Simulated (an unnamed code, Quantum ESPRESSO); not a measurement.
# LiO2 (Fm-3m): phonons by level of theory, part 3 of 3

Aim: how far do the phonons of LiO2 (Fm-3m) hang on the functional and the potentials?

Quantum ESPRESSO 7.5; DFT PBE, scalar-relativistic, plane waves, GBRV ultrasoft pseudopotentials.

So far, highest optical zone-centre mode (no LO-TO term) (cm⁻¹): step 6 (zone-centre analysis) 455; step 10 (LDA JTH, cell volume -10.5 %, cutoff 50 Ry) 537.

**12. Cross-check with the unnamed code**

The same cell goes through another code, with its own cutoff. The potentials differ. Its k mesh is centred on Γ.

This step: DFT PBE, scalar-relativistic, plane waves, PseudoDojo norm-conserving pseudopotentials (unnamed code).

Input file input.yaml:

```yaml
crystal:
  lattice:
    - [-2.318592302, 0.0, 2.318592302]
    - [0.0, 2.318592302, 2.318592302]
    - [-2.318592302, 2.318592302, 0.0]
  atoms:
    - { symbol: Li, position: [0.0, 0.0, 0.0] }
    - { symbol: O, position: [0.75, 0.75, 0.75] }
    - { symbol: O, position: [0.25, 0.25, 0.25] }
kpoints:
  mp_grid: { grid: [12, 12, 12] }
hamiltonian:
  xc: pbe
  pseudopotentials: { kind: nc, accuracy: standard }
scf:
  occupations: { method: cold, width: 0.27211 }
output:
  eigenvalues: true
phonons:
  method: dfpt
```

Command:

```bash
$ dft run input.yaml --threads 8 --pin off --max-ram 16384MiB --backend cpu --events-out ev --progress --plain --runs-dir out
```

Numbers of over 12 decimals in the logs are rounded to 6 here.

The log of the run:

```text
zone centre: on kpoints.mp_grid the ground state, and the responses unless they are solved on pairs of k-points, stand on 163 of the mesh's 1728 k-points, reduced under 8 symmetry operations, with k and −k counted as one. Each operation leaves every solved displacement unchanged or reverses it
Engine: dft, aarch64-unknown-linux-gnu
Pseudopotentials: kind: nc
Pseudopotential: Li, nc, valence charge 3, recommended cutoff 1006.821291 eV (normal), Li.nc.paw (PseudoDojo's, or run here from an input of PseudoDojo's; its table is named by hamiltonian.pseudopotentials.accuracy)
Pseudopotential: O, nc, valence charge 6, recommended cutoff 1142.878222 eV (normal), O.nc.paw (PseudoDojo's, or run here from an input of PseudoDojo's; its table is named by hamiltonian.pseudopotentials.accuracy)
Functional definition: PBE
  parameter kappa = 0.804
  parameter beta = 0.066725
  exchange = pbe_x(kappa = kappa, mu = beta*pi^2/3)
  correlation = pbe_c(beta = beta)
Crystal: 3 atoms, lattice volume = 24.929 Å³
Basis set: ecut = 1142.878222 eV, 2133 PW (Γ), exchange–correlation on 80×80×80 points (8 copies of the dense FFT grid, shifted against one another)
Bands: 12, of which v1, the nominal top of the filled ones, is band 8 counted from 1 (7 counted from 0)
Symmetry: 48 space group operations
k-points: 163 of 1728 (irreducible under 8 space group operations, time reversal used)
Non-local potential: Li, projectors of the file, l = 0: 2, l = 1: 2
Non-local potential: O, projectors of the file, l = 0: 2, l = 1: 2, l = 2: 1
Initial density: superposition of atomic densities (chi_scale 0.1, normalization cell, long waves kept (reshape's long-wave potential 0.00 eV rms))
Initial wavefunctions: pseudopotential atomic-orbital guess
Functional: x = pbe(κ = 0.804, μ = 0.219515), c = pbe(β = 0.066725)
SCF iter   1: F=—  HF=-1091.763983 eV  |F-HF|=—  |Δ(HF+E_count)|=         —  Δρ=4.86e-2  dr2=3.49e-1  ethr=3.10e-3  ⟨swp⟩=4.1  Hψ=10736  notcnv=0
preconditioner: auto → none  [metal: Δε(μ)=0.015 eV  Ē_g=17.009 eV  σ=0.272 eV  W_gap=0.04  n_scr=8 (ndim 8)  ℏωp=26.8 eV  f_vac=0.000  D(μ)=2.26/eV (n_scr^D=26)  sad-step TF]
SCF iter   2: F=—  HF=-1091.645542 eV  |F-HF|=—  |Δ(HF+E_count)|=   1.18e-1  S|Δr|=    0.00e0  Δρ=2.66e-2  dr2=1.47e-1  ethr=2.33e-3  ⟨swp⟩=1.1  Hψ=3274  notcnv=0
SCF iter   3: F=—  HF=-1091.575164 eV  |F-HF|=—  |Δ(HF+E_count)|=   7.04e-2  S|Δr|=    0.00e0  Δρ=5.78e-3  dr2=3.88e-3  ethr=9.78e-4  ⟨swp⟩=2.0  Hψ=3912  notcnv=0
SCF iter   4: F=—  HF=-1091.575018 eV  |F-HF|=—  |Δ(HF+E_count)|=   1.46e-4  S|Δr|=    0.00e0  Δρ=2.15e-3  dr2=6.08e-4  ethr=2.59e-5  ⟨swp⟩=2.1  Hψ=2888  notcnv=0
SCF iter   5: F=—  HF=-1091.574918 eV  |F-HF|=—  |Δ(HF+E_count)|=   9.99e-5  S|Δr|=    0.00e0  Δρ=5.18e-4  dr2=3.78e-5  ethr=4.06e-6  ⟨swp⟩=2.3  Hψ=2924  notcnv=0
SCF iter   6: F=—  HF=-1091.574917 eV  |F-HF|=—  |Δ(HF+E_count)|=   6.90e-7  S|Δr|=    0.00e0  Δρ=5.56e-5  dr2=4.62e-7  ethr=2.52e-7  ⟨swp⟩=2.1  Hψ=2918  notcnv=0
SCF iter   7: F=—  HF=-1091.574921 eV  |F-HF|=—  |Δ(HF+E_count)|=   3.84e-6  S|Δr|=    0.00e0  Δρ=6.67e-6  dr2=5.32e-9  ethr=3.08e-9  ⟨swp⟩=2.0  Hψ=3022  notcnv=0
SCF iter   8: F=—  HF=-1091.574921 eV  |F-HF|=—  |Δ(HF+E_count)|=  4.95e-10  S|Δr|=    0.00e0  Δρ=3.18e-7  dr2=1.01e-11  ethr=1.00e-12  ⟨swp⟩=5.3  Hψ=10258  notcnv=0
SCF iter   9: F=-1091.574921 eV  HF=-1091.574921 eV  |F-HF|=2.27e-13  |Δ(HF+E_count)|=  6.82e-12  S|Δr|=    0.00e0  Δρ=2.45e-8  dr2=3.42e-14  ethr=1.00e-12  ⟨swp⟩=5.0  Hψ=7401  notcnv=0
SCF 1 converged in 9 iterations: F = -1091.574921 eV  dr2 = 3.42e-14
DFPT response loops at Γ: preconditioner auto → Kerker (q_TF=auto, 2.507 Å⁻¹) (partly filled bands, converged f_vac=0.014); β = 1.00, the filter's whole step (`scf.mixing.beta` (0.50) is not read by the response loops under this deck's `scf.mixing.preconditioner`; to damp them name `kerker` or `kerker_dos`, under which they read `scf.mixing.beta`, and type it under 1.00, their step now; both keys bind the ground state too); Broyden in place of MSR1
SCF converged after 9 iterations
Stability not checked: this state was not tested for a lower state beside it, because cold or Methfessel-Paxton smearing, or corrected tetrahedra, fill the levels in a way that the test cannot read (fill_not_monotonic; see scf.lower_state_search)
Free energy (F): -1091.574921 eV
Harris-Foulkes:  -1091.574921 eV  (|F-HF|=2.27e-13)
Internal energy: -1091.565684 eV  (E = F + TS)
E sigma→0 (E₀):  -1091.571842 eV
Entropy (-TS):   -0.009237 eV (-3.079 meV/atom)
Fermi energy:    3.187292 eV
--- Per-component energies (eV) ---
  E_band       = -124.855993
  E_kinetic    = 719.807646
  E_local      = -722.455320  (includes V_loc(G=0)·N_el)
  E_nonlocal   = -250.475691
  E_hartree    = 216.292157
  E_xc         = -266.660885
  E_vxc        = -304.316945  (∫ρ·V_xc dr)
  E_ewald      = -788.073591
  E_smearing   = -0.009237  (= −TS)
  E_closure    = 0.000000  (closes the sum)
  Σ components = -1091.574921   (vs F -1091.574921, Δ=0.00e0)
--- Band table (eV; the first three rows and the last of 163) ---
  k-point 0: bands = [... 4 lower, 0.5932, 0.5932, 3.3563, 3.3563, 3.3563, 14.7010, 17.2209, 17.2209]
  k-point 1: bands = [... 4 lower, 0.6131, 0.6131, 3.2633, 3.2750, 3.2750, 14.7446, 17.3858, 17.3858]
  k-point 2: bands = [... 4 lower, 0.6763, 0.6763, 2.9974, 3.0468, 3.0468, 14.9756, 17.8623, 17.8623]
  k-point 162: bands = [... 4 lower, -0.8322, -0.8322, 4.0196, 4.0196, 4.5102, 16.2634, 17.9752, 21.6884]
--- Phonons (Γ-DFPT): 2 representative perturbations + reference, on 163 of 1728 k-points (Σ response iterations 7) ---
  k mesh reduced under 8 symmetry operations, with k and −k counted as one. Each operation leaves every solved displacement unchanged or reverses it
  ASR residual: 2.144e-5 → 0.000e0 eV/Å²; symmetrization residual: 6.267e-7 eV/Å²
  ASR residual per site (eV/Å²): 1.64e-5 2.14e-5 2.14e-5
  Γ frequencies (cm⁻¹): 0.00 0.00 0.00 368.10 368.10 368.10 456.90 456.90 456.90
  non-analytic LO–TO correction: not included (Born effective charges unavailable; polar crystals: no LO–TO splitting at Γ)
```

The job ended after 6.7 s (8 threads of Arm Neoverse V2, shared host; peak memory 0.82 GiB; 49 s of CPU time).

Read from the output:

```yaml
volume_per_atom: 8.310 Å³
sum_rule_residual_before_enforcement: 2.14e-5 eV/Å²
highest_optical_zone_centre_mode_no_lo_to_term: 456.9 cm⁻¹
lowest_optical_zone_centre_mode: 368.1 cm⁻¹
```

**13. Side by side: QE GBRV and the unnamed code, PseudoDojo**

Worked out from the results:

* root-mean-square difference: 2.21 cm⁻¹
* largest difference: 2.53 cm⁻¹

Frequencies side by side, by row:

```csv
q (reciprocal lattice),mode,QE GBRV (cm⁻¹),"unnamed code, PseudoDojo (cm⁻¹)"
0 0 0,1,0,0
0 0 0,2,0,0
0 0 0,3,0,0
0 0 0,4,370.6,368.1
0 0 0,5,370.6,368.1
0 0 0,6,370.6,368.1
0 0 0,7,455.1,456.9
0 0 0,8,455.1,456.9
0 0 0,9,455.1,456.9
```

At the zone centre the largest difference (acoustic modes at Γ apart) is 0.6 % of the highest mode.

**14. Summary of results**

| Item | Value |
| --- | --- |
| space group after relaxation | Fm-3m |
| volume per atom | 8.31 Å³ |
| highest optical zone-centre mode (no LO-TO term) | 455.1 cm⁻¹ |
| lowest optical zone-centre mode | 370.6 cm⁻¹ |
| imaginary optical modes at the zone centre, first level (no q mesh in this session) | none |
| highest listed optical mode, PBE with GBRV ultrasoft | 455.1 cm⁻¹ |
| highest listed optical mode, LDA with JTH PAW | 537.2 cm⁻¹ |
| largest difference from the unnamed code, PseudoDojo | 2.53 cm⁻¹ |

What this shows: Counted from their means, the levels span 11.1 % in volume and 16.6 % in the highest listed mode. Left out of this account: PW91 with PseudoDojo NC, since it is gradient-corrected and no frozen-mode check or second program bears its response out; optB88-vdW with SSSP efficiency, since it is gradient-corrected and no frozen-mode check or second program bears its response out; vdW-DF-cx with SSSP efficiency, since it is gradient-corrected and no frozen-mode check or second program bears its response out. What is said of the levels holds for those shown. At the PBE level the optical modes of LiO2 (Fm-3m) at the zone centre run from 371 to 455 cm⁻¹. Of the 6 optical modes, 3 are Raman active alone and 3 are infrared active alone; inversion symmetry keeps the two sets apart. QE GBRV and the unnamed code, PseudoDojo differ by 2.2 cm⁻¹ in the root mean square and by 2.5 cm⁻¹ at most, 0.6 % of the highest mode compared (acoustic modes at Γ left out); the two use different potentials, and the cell was not relaxed for the second set. These are harmonic frequencies at zero temperature: anharmonic shifts and linewidths and thermal expansion are left out. In a metal the frequencies hang on the k mesh and the smearing, most of all near Kohn anomalies. The runs are without spin polarisation, although the cell has an odd electron count or an open d or f shell, so a magnetic state was not tested.

[Host names and launcher messages were left out of these logs when they were recorded.]

[Logs are printed without paths, hosts, clocks, repeated set-up lines and the standing remarks that a program may print on its own settings, such as how far it seeks lower states.]

[Hosts, paths, dates, database ids (printed as entryN), source tags and the programs' standing remarks are cut or masked in the printed files.]
